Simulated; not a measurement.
# Collinear magnetic orders of FeGe, part 2 of 2

Wanted: the moments of FeGe and the energy of each order that was tried.

Plane-wave spin-polarised DFT; first run at PBEsol; each input names its own settings.

So far, largest site moment (μB): step 2 (order 1, typed as ferro ++++) 1.72.

## Step 3: Order 2, typed as antiferro +−+−

Level of this step: PBEsol; plane-wave spin-polarised DFT, collinear, default PAW files, self-consistent single point.

Now an order with opposed moments, at the same cutoff and smearing.

input.yaml reads:

```yaml
crystal:
  lattice:
    - [5.8235100157, -1.9831577966, 0.0]
    - [5.8235100157, 1.9831577966, 0.0]
    - [-1.1951642388, 0.0, 4.746852323]
  atoms:
    - { symbol: Fe, position: [0.0, 0.0, 0.0], spin: 2.8 }
    - { symbol: Fe, position: [0.0, 0.0, 0.5], spin: -2.8 }
    - { symbol: Fe, position: [0.794095, 0.794095, 0.6356799], spin: 2.8 }
    - { symbol: Fe, position: [0.205905, 0.205905, 0.3643201], spin: -2.8 }
    - { symbol: Ge, position: [0.18771449, 0.18771449, 0.84894649] }
    - { symbol: Ge, position: [0.81228551, 0.81228551, 0.15105351] }
    - { symbol: Ge, position: [0.4312626, 0.4312626, 0.70739062] }
    - { symbol: Ge, position: [0.5687374, 0.5687374, 0.29260938] }
magnetization:
  spin_polarized: true
kpoints:
  mp_grid: { grid: [10, 10, 8] }
hamiltonian:
  xc: pbesol
scf:
  occupations: { method: fermi_dirac, width: 0.15 }
  lower_state_search: "off"
checkpoint:
  write: ground.run
  compress: false
  write_wavefunctions: false
  write_every: 100000
```

On the command line:

```
> dft run input.yaml --threads 4 --pin off --max-ram 8192MiB --backend cpu --events-out ev --progress --plain --runs-dir out
```

Numbers of over 12 decimals in the logs are rounded to 6 here.

The log of the run:

```text
band count auto-derived: 80 (N_el = 120.0; filled up to band 60; 79 by the electrons, moments and atoms)
Engine: dft, aarch64-unknown-linux-gnu
Pseudopotentials: kind: paw
Pseudopotential: Fe, paw, valence charge 16, recommended cutoff 420 eV (normal), Fe.paw
Pseudopotential: Ge, paw, valence charge 14, recommended cutoff 420 eV (normal), Ge.paw
Functional definition: PBEsol
  exchange = pbesol_x
  correlation = pbesol_c
Crystal: 8 atoms, lattice volume = 109.642 Å³
Basis set: ecut = 420 eV, 2169 PW (Γ)
Bands: 80, of which v1, the nominal top of the filled ones, is band 60 counted from 1 (59 counted from 0)
Symmetry: 2 space group operations
Space group: Cm (ITA 8), of the structure as read, at distance tolerance 4.8e-5 Å
Magnetic group: BNS 8.32 (UNI 39), of the structure as read, at distance tolerance 4.8e-5 Å
k-points: 227 of 800 (time reversal used)
Non-local potential: Fe, projectors of the file, l = 0: 3, l = 1: 2, l = 2: 3, l = 3: 1
Non-local potential: Ge, projectors of the file, l = 0: 2, l = 1: 2, l = 2: 3, l = 3: 1
PAW form: soft (Blöchl's): semilocal exchange-correlation on the pseudo side does not see the compensation charge
PAW frozen core: Fe, regenerated for the run's functional, and the local potential with it (the file was generated under x = pbe(κ = 0.804, μ = 0.219515), c = pbe(β = 0.066725))
PAW frozen core: Ge, regenerated for the run's functional, and the local potential with it (the file was generated under x = pbe(κ = 0.804, μ = 0.219515), c = pbe(β = 0.066725))
PAW one-centre angular grid: Fe, 590 points (default); XC on 64 Gauss nodes
PAW one-centre angular grid: Ge, 590 points (default); XC on 64 Gauss nodes
Initial density: superposition of atomic densities (chi_scale 0.1, normalization cell)
Starting moments: Σ|m| = 11.2 μB on 4 of 8 sites
Starting magnetic order: compensated ferrimagnet; no operation exchanges its spin sublattices
Initial wavefunctions: pseudopotential atomic-orbital guess
Functional: x = pbesol(κ = 0.804, μ = 0.123457), c = pbesol(β = 0.046)
SCF iter   1: F=—  HF=-34812.118606 eV  |F-HF|=—  |Δ(HF+E_count)|=         —  Δρ=8.53e-2 (↑8.53e-2 ↓8.00e-2)  dr2=1.70e1  dr2_m=4.99e0  M=0.107 μB ∫|m|=7.137 μB  β_m=0.30  ethr=3.10e-3  ⟨swp⟩=5.0  Hψ=114514  notcnv=0  defer=1424
preconditioner: auto → Kerker (q_TF=auto, 2.770 Å⁻¹)  [metal: Δε(μ)=0.002 eV  Ē_g=17.390 eV  σ=0.150 eV  W_gap=0.00  n_scr=36 (ndim 8)  ℏωp=33.3 eV  f_vac=0.000  D(μ)=7.92/eV (n_scr^D=84)]
spin=Collinear: Kerker preconditioning applied to the charge; magnetization (m = ρ↑ − ρ↓) channel mixes plain (no charge-response kernel on spin).
SCF iter   2: F=—  HF=-34811.349161 eV  |F-HF|=—  |Δ(HF+E_count)|=   7.69e-1  Δρ=7.91e-2 (↑7.81e-2 ↓7.91e-2)  dr2=1.72e1  dr2_m=2.98e0  M=0.081 μB ∫|m|=7.095 μB  β_m=0.30  ethr=3.10e-3  ⟨swp⟩=2.6  Hψ=55623  notcnv=0  defer=2358
SCF iter   3: F=—  HF=-34811.717177 eV  |F-HF|=—  |Δ(HF+E_count)|=   3.68e-1  Δρ=8.97e-2 (↑8.97e-2 ↓8.51e-2)  dr2=2.98e1  dr2_m=2.89e0  M=0.149 μB ∫|m|=6.623 μB  β_m=0.30  ethr=3.10e-3  ⟨swp⟩=2.0  Hψ=54655  notcnv=0  defer=2137
SCF iter   4: F=—  HF=-34810.666706 eV  |F-HF|=—  |Δ(HF+E_count)|=    1.05e0  Δρ=3.75e-2 (↑3.75e-2 ↓3.44e-2)  dr2=2.05e0  dr2_m=1.06e0  M=0.198 μB ∫|m|=6.530 μB  β_m=0.30  ethr=3.10e-3  ⟨swp⟩=2.0  Hψ=46032  notcnv=0  defer=2085
SCF iter   5: F=—  HF=-34810.304479 eV  |F-HF|=—  |Δ(HF+E_count)|=   3.62e-1  Δρ=3.80e-2 (↑1.91e-2 ↓3.80e-2)  dr2=2.18e0  dr2_m=4.75e-1  M=-0.158 μB ∫|m|=6.610 μB  β_m=1.00  ethr=1.71e-3  ⟨swp⟩=2.1  Hψ=56808  notcnv=0  defer=2141
SCF iter   6: F=—  HF=-34810.278933 eV  |F-HF|=—  |Δ(HF+E_count)|=   2.55e-2  Δρ=1.11e-2 (↑9.10e-3 ↓1.11e-2)  dr2=3.07e-1  dr2_m=4.55e-2  M=0.056 μB ∫|m|=6.328 μB  β_m=0.30  ethr=1.71e-3  ⟨swp⟩=2.0  Hψ=39866  notcnv=0  defer=2136
SCF iter   7: F=—  HF=-34810.299948 eV  |F-HF|=—  |Δ(HF+E_count)|=   2.10e-2  Δρ=1.58e-2 (↑1.58e-2 ↓1.07e-2)  dr2=4.62e-1  dr2_m=1.07e-1  M=0.108 μB ∫|m|=6.094 μB  β_m=0.30  ethr=2.56e-4  ⟨swp⟩=2.3  Hψ=48050  notcnv=0  defer=2113
Mixer restart at iter 7: flushing history
spin-set hold released at iteration 7 (site moments contracting): the magnetisation degrees of freedom join the quasi-Newton model from the next iteration; the mixer history was flushed
SCF iter   8: F=—  HF=-34810.417476 eV  |F-HF|=—  |Δ(HF+E_count)|=   1.18e-1  Δρ=3.01e-2 (↑3.01e-2 ↓2.85e-2)  dr2=4.10e0  dr2_m=1.44e-1  M=0.064 μB ∫|m|=5.867 μB  β_m=0.15  ethr=2.56e-4  ⟨swp⟩=2.0  Hψ=48278  notcnv=0  defer=2070  recentre
SCF iter   9: F=—  HF=-34810.343795 eV  |F-HF|=—  |Δ(HF+E_count)|=   7.37e-2  Δρ=2.14e-2 (↑2.14e-2 ↓1.67e-2)  dr2=1.38e0  dr2_m=1.35e-1  M=0.128 μB ∫|m|=5.960 μB  β_m=0.01  ethr=2.56e-4  ⟨swp⟩=2.0  Hψ=51460  notcnv=0  defer=2007
[...]
SCF iter  43: F=—  HF=-34810.476905 eV  |F-HF|=—  |Δ(HF+E_count)|=   6.16e-4  Δρ=2.25e-3 (↑2.25e-3 ↓1.71e-3)  dr2=7.05e-3  dr2_m=2.67e-3  M=0.161 μB ∫|m|=2.587 μB  β_m=0.10  ethr=1.13e-6  ⟨swp⟩=1.9  Hψ=41410  notcnv=0  defer=2017
[...]
SCF iter  45: F=—  HF=-34810.477135 eV  |F-HF|=—  |Δ(HF+E_count)|=   2.03e-4  Δρ=2.24e-3 (↑2.24e-3 ↓1.95e-3)  dr2=7.19e-3  dr2_m=3.05e-3  M=0.171 μB ∫|m|=2.593 μB  β_m=1.00  ethr=4.15e-7  ⟨swp⟩=2.0  Hψ=58268  notcnv=0  defer=2017  recentre
[...]
SCF iter  48: F=—  HF=-34810.477246 eV  |F-HF|=—  |Δ(HF+E_count)|=   3.98e-4  Δρ=2.87e-3 (↑2.87e-3 ↓1.11e-3)  dr2=9.21e-3  dr2_m=3.08e-3  M=0.111 μB ∫|m|=2.545 μB  β_m=1.00  ethr=1.95e-7  ⟨swp⟩=2.0  Hψ=62325  notcnv=0  defer=2017  recentre
SCF iter  49: F=—  HF=-34810.477382 eV  |F-HF|=—  |Δ(HF+E_count)|=   1.35e-4  Δρ=2.92e-3 (↑2.92e-3 ↓1.24e-3)  dr2=1.01e-2  dr2_m=3.23e-3  M=0.123 μB ∫|m|=2.544 μB  β_m=0.19  ethr=1.95e-7  ⟨swp⟩=1.0  Hψ=34303  notcnv=0  defer=2017
SCF iter  50: F=—  HF=-34810.476517 eV  |F-HF|=—  |Δ(HF+E_count)|=   8.65e-4  Δρ=1.24e-3 (↑1.24e-3 ↓1.22e-3)  dr2=1.46e-4  dr2_m=1.49e-3  M=0.114 μB ∫|m|=2.530 μB  β_m=0.13  ethr=1.95e-7  ⟨swp⟩=2.0  Hψ=62025  notcnv=0  defer=2017
SCF iter  51: F=—  HF=-34810.476177 eV  |F-HF|=—  |Δ(HF+E_count)|=   3.40e-4  Δρ=1.09e-3 (↑8.38e-4 ↓1.09e-3)  dr2=2.83e-4  dr2_m=8.69e-4  M=0.094 μB ∫|m|=2.508 μB  β_m=0.60  ethr=1.22e-7  ⟨swp⟩=2.0  Hψ=52405  notcnv=0  defer=2017
SCF iter  52: F=—  HF=-34810.476339 eV  |F-HF|=—  |Δ(HF+E_count)|=   1.62e-4  Δρ=9.70e-4 (↑9.70e-4 ↓7.16e-4)  dr2=2.89e-3  dr2_m=2.04e-4  M=-0.046 μB ∫|m|=2.330 μB  β_m=0.72  ethr=1.22e-7  ⟨swp⟩=3.0  Hψ=70531  notcnv=0  defer=2017
Error: SIGTERM received: cancelled by the caller after 52 completed SCF iterations
```

Wall time 6.4 min (4 threads of Arm Neoverse V1, shared host); peak memory 2.6 GiB.

Residual by cycle:

cycle, log10 residual and a bar from the least value:
```
        1        1.2 ##############################
        6       -0.5 ###################
       10       -1.4 ##############
       15       -1.8 ###########
       20       -1.0 ################
       24       -1.3 ###############
       29       -0.8 #################
       33       -2.3 ########
       38       -2.1 #########
       43       -2.2 #########
       47       -3.6 
       52       -2.5 #######
```

The run was cut off at its time limit.

After 52 cycles the residual stands at 0.0029.

The program's message: “Error: SIGTERM received: cancelled by the caller after 52 completed SCF iterations”

## Step 4: Run 3 (antiferro ++−−)

A self-consistent run from these starting moments shows which magnetic state they lead to.

input.yaml: that of step 3 with these lines changed.

```diff
@@ -7,4 +7,4 @@
     - { symbol: Fe, position: [0.0, 0.0, 0.0], spin: 2.8 }
-    - { symbol: Fe, position: [0.0, 0.0, 0.5], spin: -2.8 }
-    - { symbol: Fe, position: [0.794095, 0.794095, 0.6356799], spin: 2.8 }
+    - { symbol: Fe, position: [0.0, 0.0, 0.5], spin: 2.8 }
+    - { symbol: Fe, position: [0.794095, 0.794095, 0.6356799], spin: -2.8 }
     - { symbol: Fe, position: [0.205905, 0.205905, 0.3643201], spin: -2.8 }
```

The log of the run:

```text
[...]
Crystal: 8 atoms, lattice volume = 109.642 Å³
Basis set: ecut = 420 eV, 2169 PW (Γ)
Bands: 80, of which v1, the nominal top of the filled ones, is band 60 counted from 1 (59 counted from 0)
Symmetry: 4 space group operations
[...]
k-points: 227 of 800
[...]
Starting moments: Σ|m| = 11.2 μB on 4 of 8 sites
[...]
Per-site moments (μB) at R_I (Å): [(0.923394, 1.009594), (1.269645, 0.999745), (-1.794219, 1.003475), (-1.794219, 1.003475), (0.011941, 0.999745), (0.011941, 0.999745), (-0.00309341, 1.010525), (-0.00309341, 1.010525)]
Free energy (F): -34810.829097 eV
[...]
Internal energy: -34810.379646 eV  (E = F + TS)
E sigma→0 (E₀):  -34810.604372 eV
Entropy (-TS):   -0.449451 eV (-56.181 meV/atom)
Fermi energy:    15.450522 eV
[...]
[key lines of the parts left out:]
SCF converged after 27 iterations
Magnetization: -1.3735 μB (59.3133 up, 60.6867 down)
```

It took 2.4 min on 4 threads; peak memory 2.4 GiB.

Site moment by atom:

| atom | site moment (μB) |
| --- | --- |
| Fe1 | 0.92 |
| Fe2 | 1.27 |
| Fe3 | -1.79 |
| Fe4 | -1.79 |
| Ge5 | 0.01 |
| Ge6 | 0.01 |
| Ge7 | 0.00 |
| Ge8 | 0.00 |

The run ends ferrimagnetic, with moments up to 1.79 μB, 8.91 meV an atom above the first run in free energy.

## Step 5: Start 4: antiferro q=(1/2,1/2,0) +−+−+−−+

Wavevectors q are in fractions of the reciprocal vectors of the first cell as typed.

This order needs a doubled cell of 16 atoms.

input.yaml reads:

```yaml
crystal:
  lattice:
    - [11.6470200314, -3.9663155932, 0.0]
    - [11.6470200314, 0.0, 0.0]
    - [-1.1951642388, 0.0, 4.746852323]
  atoms:
    - { symbol: Fe, position: [0.0, 0.0, 0.0], spin: 2.8 }
    - { symbol: Fe, position: [0.5, 0.0, 0.0], spin: -2.8 }
    - { symbol: Fe, position: [0.0, 0.0, 0.5], spin: 2.8 }
    - { symbol: Fe, position: [0.5, 0.0, 0.5], spin: -2.8 }
    - { symbol: Fe, position: [0.0, 0.794095, 0.6356799], spin: 2.8 }
    - { symbol: Fe, position: [0.5, 0.794095, 0.6356799], spin: -2.8 }
    - { symbol: Fe, position: [0.0, 0.205905, 0.3643201], spin: -2.8 }
    - { symbol: Fe, position: [0.5, 0.205905, 0.3643201], spin: 2.8 }
    - { symbol: Ge, position: [0.0, 0.18771449, 0.84894649] }
    - { symbol: Ge, position: [0.5, 0.18771449, 0.84894649] }
    - { symbol: Ge, position: [0.0, 0.81228551, 0.15105351] }
    - { symbol: Ge, position: [0.5, 0.81228551, 0.15105351] }
    - { symbol: Ge, position: [0.0, 0.4312626, 0.70739062] }
    - { symbol: Ge, position: [0.5, 0.4312626, 0.70739062] }
    - { symbol: Ge, position: [0.0, 0.5687374, 0.29260938] }
    - { symbol: Ge, position: [0.5, 0.5687374, 0.29260938] }
magnetization:
  spin_polarized: true
kpoints:
  mp_grid: { grid: [5, 10, 8] }
hamiltonian:
  xc: pbesol
scf:
  occupations: { method: fermi_dirac, width: 0.15 }
  lower_state_search: "off"
checkpoint:
  write: ground.run
  compress: false
  write_wavefunctions: false
  write_every: 100000
```

The log of the run:

```text
[...]
Crystal: 16 atoms, lattice volume = 219.284 Å³
Basis set: ecut = 420 eV, 4325 PW (Γ)
Bands: 160, of which v1, the nominal top of the filled ones, is band 120 counted from 1 (119 counted from 0)
Symmetry: 2 space group operations
[...]
k-points: 126 of 400 (time reversal used)
[...]
Starting moments: Σ|m| = 22.4 μB on 8 of 16 sites
[...]
Free energy (F): -69621.758275 eV
[...]
Internal energy: -69620.858321 eV  (E = F + TS)
E sigma→0 (E₀):  -69621.308298 eV
Entropy (-TS):   -0.899953 eV (-56.247 meV/atom)
Fermi energy:    15.469220 eV
[...]
[key lines of the parts left out:]
SCF converged after 26 iterations
Magnetization: 0.0000 μB (120.0000 up, 120.0000 down)
```

It took 5.8 min on 4 threads; peak memory 4.6 GiB.

The run ends antiferromagnetic, with moments up to 1.80 μB, 2.65 meV an atom above the first run in free energy.

## Step 6: Run 5 (antiferro q=(0,1/2,1/2) +−+−+−+−)

The cell is doubled to 16 atoms to hold this order.

This run holds the same structure in another cell (a 12.304 → 6.152 Å, b 11.647 → 12.304 Å, c 4.895 → 6.920 Å, α 104.1 → 43.5°, β 103.4 → 57.3°, γ 18.8 → 37.6°).

input.yaml reads:

```yaml
crystal:
  lattice:
    - [5.8235100157, -1.9831577966, 0.0]
    - [11.6470200314, 3.9663155932, 0.0]
    - [4.6283457769, 1.9831577966, 4.746852323]
  atoms:
    - { symbol: Fe, position: [0.0, 0.0, 0.0], spin: 2.8 }
    - { symbol: Fe, position: [0.0, 0.5, 0.0], spin: -2.8 }
    - { symbol: Fe, position: [0.0, 0.75, 0.5], spin: 2.8 }
    - { symbol: Fe, position: [0.0, 0.25, 0.5], spin: -2.8 }
    - { symbol: Fe, position: [0.794095, 0.07920755, 0.6356799], spin: 2.8 }
    - { symbol: Fe, position: [0.794095, 0.57920755, 0.6356799], spin: -2.8 }
    - { symbol: Fe, position: [0.205905, 0.92079245, 0.3643201], spin: 2.8 }
    - { symbol: Fe, position: [0.205905, 0.42079245, 0.3643201], spin: -2.8 }
    - { symbol: Ge, position: [0.18771449, 0.669384, 0.84894649] }
    - { symbol: Ge, position: [0.18771449, 0.169384, 0.84894649] }
    - { symbol: Ge, position: [0.81228551, 0.330616, 0.15105351] }
    - { symbol: Ge, position: [0.81228551, 0.830616, 0.15105351] }
    - { symbol: Ge, position: [0.4312626, 0.86193599, 0.70739062] }
    - { symbol: Ge, position: [0.4312626, 0.36193599, 0.70739062] }
    - { symbol: Ge, position: [0.5687374, 0.13806401, 0.29260938] }
    - { symbol: Ge, position: [0.5687374, 0.63806401, 0.29260938] }
magnetization:
  spin_polarized: true
kpoints:
  mp_grid: { grid: [9, 6, 7] }
hamiltonian:
  xc: pbesol
scf:
  occupations: { method: fermi_dirac, width: 0.15 }
  lower_state_search: "off"
checkpoint:
  write: ground.run
  compress: false
  write_wavefunctions: false
  write_every: 100000
```

The log of the run:

```text
band count auto-derived: 160 (N_el = 240.0; filled up to band 120; 158 by the electrons, moments and atoms)
Engine: dft, aarch64-unknown-linux-gnu
Pseudopotentials: kind: paw
Pseudopotential: Fe, paw, valence charge 16, recommended cutoff 420 eV (normal), Fe.paw
Pseudopotential: Ge, paw, valence charge 14, recommended cutoff 420 eV (normal), Ge.paw
Functional definition: PBEsol
  exchange = pbesol_x
  correlation = pbesol_c
Crystal: 16 atoms, lattice volume = 219.284 Å³
Basis set: ecut = 420 eV, 4317 PW (Γ)
[...]
SCF iter  18: F=—  HF=-69621.263548 eV  |F-HF|=—  |Δ(HF+E_count)|=   1.66e-3  Δρ=1.59e-3 (↑1.59e-3 ↓1.59e-3)  dr2=1.50e-2  dr2_m=2.35e-3  M=0.000 μB ∫|m|=11.695 μB  β_m=0.82  ethr=2.44e-7  ⟨swp⟩=2.1  Hψ=51279  notcnv=0  defer=2824
SCF iter  19: F=—  HF=-69621.267989 eV  |F-HF|=—  |Δ(HF+E_count)|=   4.44e-3  Δρ=3.72e-3 (↑3.72e-3 ↓3.72e-3)  dr2=1.25e-1  dr2_m=3.48e-3  M=0.000 μB ∫|m|=11.622 μB  β_m=0.52  ethr=2.44e-7  ⟨swp⟩=2.0  Hψ=52275  notcnv=0  defer=2824  recentre
Error: SIGTERM received: cancelled by the caller after 19 completed SCF iterations
```

The job ended after 6.4 min (4 threads; peak memory 5.7 GiB).

Residual by cycle:

cycle, log10 residual and a bar from the least value:
```
        1        1.5 ##############################
        3        1.5 ##############################
        4        0.7 #########################
        6       -0.7 ################
        8       -0.7 ################
        9       -2.2 #######
       11       -2.4 #####
       12       -3.2 
       14       -0.1 ####################
       16       -1.3 ############
       17       -2.3 ######
       19       -0.9 ###############
```

The run was cut off at its time limit.

After 19 cycles the residual stands at 0.12.

The program's message: “Error: SIGTERM received: cancelled by the caller after 19 completed SCF iterations”

## Step 7: The states side by side

Lowest of the starts tried; no proof of the ground state. Ranking, by row:

| typed order | final state | order kept | energy over the lowest (meV an atom) | energy (meV a magnetic atom) | largest moment (μB) | net moment (μB a cell) | atoms |
| --- | --- | --- | --- | --- | --- | --- | --- |
| ferro ++++ | ferromagnetic | yes | 0 | 0 | 1.721 | 5.742 | 8 |
| antiferro q=(1/2,1/2,0) +-+-+--+ | antiferromagnetic | yes | 2.65 | 5.301 | 1.796 | 0 | 16 |
| antiferro ++-- | ferrimagnetic | yes | 8.905 | 17.81 | 1.794 | -1.373 | 8 |

## Step 8: What came out

```yaml
lowest_state_found: ferromagnetic (typed ferro ++++)
largest_site_moment_in_that_state: 1.72 μB
net_moment_a_cell_in_that_state: 5.74 μB
next_state: antiferromagnetic, 5.30 meV a magnetic atom higher
```

**Reading.** Of the runs that finished, the ferromagnetic state from the start «ferro ++++» lies lowest, with moments up to 1.72 μB, 5.3 meV a magnetic atom below the next, an antiferromagnetic state. Not in the ranking, since the run did not finish: «antiferro +−+−» and «antiferro q=(0,1/2,1/2) +−+−+−+−». These are free energies at a smearing of 0.15 eV; extrapolated to zero width the step to the next state is 2.31 meV a magnetic atom.

To bear in mind: Only free energies at a smearing of 0.15 eV are compared; with states at the Fermi level the differences shift at zero width. Only 3 distinct end states were reached, which is no proof of the ground state: further patterns and wavevectors are not in the ranking. The cell is a computed entry of a database, at its computed volume; whether it is the phase that this substance takes at low temperature was not checked, so the results belong to this structure alone. The program's own search for lower states was off in the run that this rests on.

[Logs and program files are shortened in this print: banners, set-up blocks, solver, clock and traceback lines can be left out without a mark of their own.]

[Logs are printed without paths, hosts, clocks, repeated set-up lines and the standing remarks that a program may print on its own settings, such as how far it seeks lower states.]

[Hosts, paths, dates, database ids (printed as entryN), source tags and the programs' standing remarks are cut or masked in the printed files.]

[Where a cell is said to come from a database of computed structures, the database is the Materials Project.]
